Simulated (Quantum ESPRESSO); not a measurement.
Consider SrMoO3 (Pm-3m).

```cif
data_structure
_symmetry_space_group_name_H-M 'P 1'
_symmetry_Int_Tables_number 1
_cell_length_a 4.0806
_cell_length_b 4.0806
_cell_length_c 4.0806
_cell_angle_alpha 90.000
_cell_angle_beta 90.000
_cell_angle_gamma 90.000
_cell_volume 67.95
loop_
_atom_site_label
_atom_site_type_symbol
_atom_site_fract_x
_atom_site_fract_y
_atom_site_fract_z
_atom_site_occupancy
Mo1 Mo 0.00000 0.00000 0.00000 1
Sr2 Sr 0.50000 0.50000 0.50000 1
O3 O 0.00000 0.00000 0.50000 1
O4 O 0.00000 0.50000 0.00000 1
O5 O 0.50000 0.00000 0.00000 1
```

Absorber: atom 3, with 2 Mo at 2.04 Å (linear, site symmetry 4/mmm). Method: Quantum ESPRESSO XSpectra, PBEsol, excited-electron core hole (neutral cell), 10-atom cell with 5.8 Å between holes, 7×7×7 k points, dipole transitions, Lorentzian half width 0.3 eV up to 4 eV, rising linearly to 2.5 eV at 25 eV.

Predict the near-edge structure at the O K edge.

Main maxima up to 24 eV above the zero (height): 0.1 eV (1.08), 3.6 eV (2.35), 10.3 eV (1.21) and 16.8 eV (0.84). A K edge sees empty p states; the first features are O p mixed into the empty d states of the Mo neighbours, and the broad ones above probably into the cations' higher empty bands. The total-energy difference is 536.81 eV. One term is added: -8.91 eV, since the hole is spin-paired here and a spin-polarised one costs that much less in the free atom (computed apart). The photon energy is then 527.90 eV. The functional leaves an error in such absolute values: in the free atom PBEsol prices this hole 2.1 eV below PBE (computed apart), and PBE is itself good to a few eV.

The O K spectrum (energy from the energy zero of the input (xe0, at the border of filled and empty states); intensity scaled to a mean of 1 over the first 20 eV; the points at xe0, where the cut of filled states can leave a spike, are interpolated):

| E (eV) | intensity |
| --- | --- |
| -2.0 | 0.06 |
| -1.5 | 0.08 |
| -1.0 | 0.13 |
| -0.5 | 0.28 |
| 0.0 | 0.87 |
| 0.5 | 0.94 |
| 1.0 | 0.70 |
| 1.5 | 0.55 |
| 2.0 | 0.83 |
| 2.5 | 1.18 |
| 3.0 | 1.89 |
| 3.5 | 2.31 |
| 4.0 | 2.13 |
| 4.5 | 2.06 |
| 5.0 | 1.69 |
| 5.5 | 1.27 |
| 6.0 | 0.93 |
| 6.5 | 0.75 |
| 7.0 | 0.72 |
| 7.5 | 0.82 |
| 8.0 | 0.91 |
| 8.5 | 0.99 |
| 9.0 | 1.06 |
| 9.5 | 1.13 |
| 10.0 | 1.19 |
| 10.5 | 1.20 |
| 11.0 | 1.12 |
| 11.5 | 1.00 |
| 12.0 | 0.87 |
| 12.5 | 0.76 |
| 13.0 | 0.67 |
| 13.5 | 0.63 |
| 14.0 | 0.62 |
| 14.5 | 0.65 |
| 15.0 | 0.70 |
| 15.5 | 0.75 |
| 16.0 | 0.80 |
| 16.5 | 0.83 |
| 17.0 | 0.83 |
| 17.5 | 0.82 |
| 18.0 | 0.78 |
| 18.5 | 0.73 |
| 19.0 | 0.69 |
| 19.5 | 0.64 |
| 20.0 | 0.61 |
| 20.5 | 0.58 |
| 21.0 | 0.56 |
| 21.5 | 0.56 |
| 22.0 | 0.56 |
| 22.5 | 0.56 |
| 23.0 | 0.58 |
| 23.5 | 0.60 |
| 24.0 | 0.63 |
| 24.5 | 0.65 |
| 25.0 | 0.68 |
| 25.5 | 0.71 |
| 26.0 | 0.74 |
| 26.5 | 0.77 |
| 27.0 | 0.79 |
| 27.5 | 0.82 |
| 28.0 | 0.84 |
| 28.5 | 0.86 |
| 29.0 | 0.88 |
| 29.5 | 0.89 |
| 30.0 | 0.89 |
| 30.5 | 0.88 |
| 31.0 | 0.87 |
| 31.5 | 0.85 |
| 32.0 | 0.82 |

The unit cell's mesh shows no gap over 0.35 eV. That is right for a metallic compound; for a small-gap or correlated insulator it would be the fault of the functional or of the assumed magnetic order, and the hole would be screened too well. The holes are only 5.8 Å apart, so the shape is probably not converged with cell size; no larger cell was run here. The structure is a computed Materials Project entry and may be a hypothetical form.

Wall times of the underlying runs (PBEsol, SrMoO3, cutoff 50 Ry), on shared hosts:

| program | run | atoms | k-mesh | core hole | hardware | wall time |
| --- | --- | --- | --- | --- | --- | --- |
| Quantum ESPRESSO's pw.x | SCF | 5 | 7×7×7 | – | 4 MPI ranks of Intel Xeon Platinum 8259CL at 2.50GHz (Skylake/Cascade Lake) | 33 s |
| Quantum ESPRESSO's pw.x | SCF | 10 | 6×6×6 | XCH | 4 MPI ranks of Intel Xeon Platinum 8259CL at 2.50GHz (Skylake/Cascade Lake) | 1.7 min |
| Quantum ESPRESSO's xspectra.x | a stored spectrum broadened anew | 10 | 7×7×7 | XCH | 1 thread of Intel Xeon Platinum 8259CL at 2.50GHz (Skylake/Cascade Lake) | 11 s |

Each time is that of one step. Some steps read the files of earlier runs, which need not all be listed here.

[Banner, clock and machine lines of the logs are left out without a mark of their own.]

[Logs are printed without paths, hosts, clocks, repeated set-up lines and the standing remarks that a program may print on its own settings, such as how far it seeks lower states.]

[Hosts, paths, dates, database ids (printed as entryN), source tags and the programs' standing remarks are cut or masked in the printed files.]

[Lists of maxima count a maximum above −3 eV only where it reaches 4 % of the highest in the window and stands out from its surroundings by 2 % of it (1.5 % where it reaches 55 %); shoulders and weaker maxima are passed over, and of the rest the first, up to two pre-edge ones and the few strongest are named.]

[This study's Quantum ESPRESSO runs used version 7.5.]
